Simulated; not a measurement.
# CdSe (F-43m): converging a phonon calculation

Aim: how dense must the meshes and how high the cutoff be for the phonons of CdSe (F-43m)?

Method: DFT PBE, scalar-relativistic, plane waves, PAW; PAW set soft_1.

Most raw output is cut from this account.

### 1. Set-up

It takes space group F-43m (No. 216, cubic). Conventional cell: a = 6.196 Å, b = 6.196 Å, c = 6.196 Å, α = 90.00°, β = 90.00°, γ = 90.00°. Cd has 4 Se at 2.68 Å nearest. Nearest to Se lie 4 Cd at 2.68 Å. Farther neighbours and most contacts between anions are not listed.

### 2. Tight relaxation

The k mesh is raised to 20×20×20 since a zone-centre run on the first mesh warned that it was too coarse for the force constants, and the cell is relaxed again on it.

input.yaml reads:

```yaml
crystal:
  lattice:
    - [0.0, 3.0979714647, 3.0979714647]
    - [3.0979714647, 0.0, 3.0979714647]
    - [3.0979714647, 3.0979714647, 0.0]
  atoms:
    - { symbol: Cd, position: [0.0, 0.0, 0.0] }
    - { symbol: Se, position: [0.75, 0.75, 0.75] }
kpoints:
  mp_grid: { grid: [20, 20, 20] }
hamiltonian:
  xc: pbe
  pseudopotentials: { kind: paw, paw: { folder: soft_1 } }
scf:
  occupations: { method: fixed }
output:
  forces: true
  stress: true
  eigenvalues: true
relax:
  adjacent_minimum: "off"
  f_tol: 0.001
  max_steps: 60
  cell: { stress_tol: 0.01 }
```

The run is started by

```sh
dft run input.yaml --threads 4 --pin off --max-ram 10240MiB --backend cpu --events-out ev --progress --plain --runs-dir out
```

Elapsed: 18 s, on 4 threads of AMD EPYC 7R13 (Zen 3), shared host; peak memory 0.71 GiB; 69 s of CPU time.

Little changed from the start: no atom moved by 0.005 Å and no cell edge by 0.1 %.

This step gave:

* pressure: 0.005754 GPa
* gap on the k-mesh: 0.4944 eV
* volume per atom: 29.73 Å³
* direct gap on mesh: 0.4944 eV

The forces vanish by symmetry and the pressure is 0.006 GPa, within the tolerances set. The cell now holds 29.73 Å³/atom.

### 3. Linear response at the zone centre

The zone centre is the only wavevector solved here; it holds the modes that light can see, as far as symmetry allows. The response to a homogeneous field gives the Born charges and the dielectric tensor.

Edit input.yaml of step 2 so:

```diff
@@ -16,9 +16,6 @@
 output:
-  forces: true
-  stress: true
   eigenvalues: true
-relax:
-  adjacent_minimum: "off"
-  f_tol: 0.001
-  max_steps: 60
-  cell: { stress_tol: 0.01 }
+phonons:
+  method: dfpt
+  dielectric: true
+  rigid_motions: translations
```

Wall time 5.5 min (4 threads); peak memory 5 GiB.

Numbers from this step:

```yaml
sum_rule_residual_before_enforcement: 1.94e-4 eV/Å²
miss_of_the_charge_sum_rule: 0.002100 e
estimated_error_of_the_dielectric_tensor: 0.02377
estimated_error_of_the_born_charges: 0.02236 e
point_group: -43m
highest_optical_mode_at_the_zone_centre_no_lo_to_term: 154.6 cm⁻¹
lowest_optical_zone_centre_mode: 154.6 cm⁻¹
mean_high_frequency_dielectric_constant: 8.088
largest_born_charge_third_of_the_trace: 2.318 e
mean_static_dielectric_constant: 12.10
top_of_the_zone_centre_spectrum_with_the_field: 189.1 cm⁻¹
```

Without the LO-TO term. Patterns of degenerate modes are one choice out of their space. Modes at Γ, with each element's share of the kinetic energy:

```
mode  frequency (cm⁻¹)  symmetry  Cd %  Se %
   1               0.0  acoustic    59    41
   2               0.0  acoustic    59    41
   3               0.0  acoustic    59    41
   4             154.6        T2    41    59
   5             154.6        T2    41    59
   6             154.6        T2    41    59
```

Displacements in mode 4 (154.6 cm⁻¹), the largest set to 1:
```
Cd1  0.00 -0.70  0.00
Se2  0.00  1.00  0.00
```

Before it was imposed, the acoustic sum rule was missed by 1.9e-4 eV/Å² and the charge sum rule by 0.0021 e. Small misses are needed for a sound result but don't prove that mesh and cutoff are converged. The lowest optical mode is real, 155 cm⁻¹.

The log warns of the k mesh: “the force constants stand on the 20×20×20 k-mesh, whose period is 11.51 times the interband length at k = (0.0000, 0.0000, 0.0000), direct gap 0.494 eV, under 14: take them and everything formed from them as unconverged”.

### 4. Another k mesh, k-mesh 6×6×6, q mesh 2×2×2

The k mesh is changed to 6×6×6 on a small fixed q mesh, to find the coarsest that serves.

input.yaml, the sections that differ from step 3:

```yaml
kpoints:
  mp_grid: { grid: [6, 6, 6] }
phonons:
  method: dfpt
  dielectric: true
  rigid_motions: translations
  qmesh: [2, 2, 2]
  temperatures: { t_max: 1000, t_step: 50 }
  qpath:
    path:
      - [[0.0, 0.0, 0.0], [-0.5, -0.5, 0.0], [-0.375, -0.375, 0.25]]
      - [[-0.375, 0.0, 0.375], [0.0, 0.0, 0.0], [0.0, 0.0, 0.5], [-0.5, -0.25, 0.25], [-0.5, -0.5, 0.0]]
    npoints: 10
# crystal, hamiltonian, scf, output: as in step 3
```

Wall time 26 s (4 threads); peak memory 0.62 GiB; 91 s of CPU time.

The run finished; it serves as a test, and its numbers are not taken as the result.

### 5. Another k mesh, k-mesh 10×10×10, q mesh 2×2×2

The k mesh is changed to 10×10×10 on a small fixed q mesh, to find the coarsest that serves.

Edit input.yaml of step 4 so:

```diff
@@ -9,3 +9,3 @@
 kpoints:
-  mp_grid: { grid: [6, 6, 6] }
+  mp_grid: { grid: [10, 10, 10] }
 hamiltonian:
```

Elapsed: 91 s, on 4 threads; peak memory 1.2 GiB; 5.7 min of CPU time.

The run finished; it serves as a test, and its numbers are not taken as the result.

### 6. Another cutoff, cutoff 170 eV, q mesh 2×2×2

The cutoff is set to 170 eV on a small fixed q mesh.

Edit input.yaml of step 5 so:

```diff
@@ -9,3 +9,3 @@
 kpoints:
-  mp_grid: { grid: [10, 10, 10] }
+  mp_grid: { grid: [20, 20, 20] }
 hamiltonian:
@@ -19,4 +19,2 @@
   method: dfpt
-  dielectric: true
-  rigid_motions: translations
   qmesh: [2, 2, 2]
@@ -28 +26,3 @@
     npoints: 10
+basis:
+  ecutwfc: 170
```

Wall time 8.6 min (4 threads); peak memory 6.6 GiB; 31 min of CPU time.

The run finished; it serves as a test, and its numbers are not taken as the result.

### 7. Summary of results

```
highest optical mode at the zone centre (no LO-TO term), k-mesh 6×6×6    : 154 cm⁻¹
highest optical mode at the zone centre (no LO-TO term), k-mesh 10×10×10 : 155 cm⁻¹
highest optical mode at the zone centre (no LO-TO term), cutoff 170 eV   : 131 cm⁻¹
```

**Reading.** Over the whole k mesh series, coarse runs included, the lowest mode on the q mesh (acoustic modes at Γ apart) runs from 34.6 to 34.8 cm⁻¹; from 6×6×6 on all solved modes stay within 0.2 cm⁻¹ of the finest run (10×10×10), against a tolerance of 1.7. All runs share the cell relaxed at the base settings, which is not exactly at rest under another k mesh or cutoff. With the field response the log warns that the k mesh is coarse for the force constants too, so the frequencies may not be converged. These are harmonic frequencies at zero temperature: anharmonic shifts, linewidths and thermal expansion are left out.

[Logs are printed without paths, hosts, clocks, repeated set-up lines and the standing remarks that a program may print on its own settings, such as how far it seeks lower states.]

[Hosts, paths, dates, database ids (printed as entryN), source tags and the programs' standing remarks are cut or masked in the printed files.]
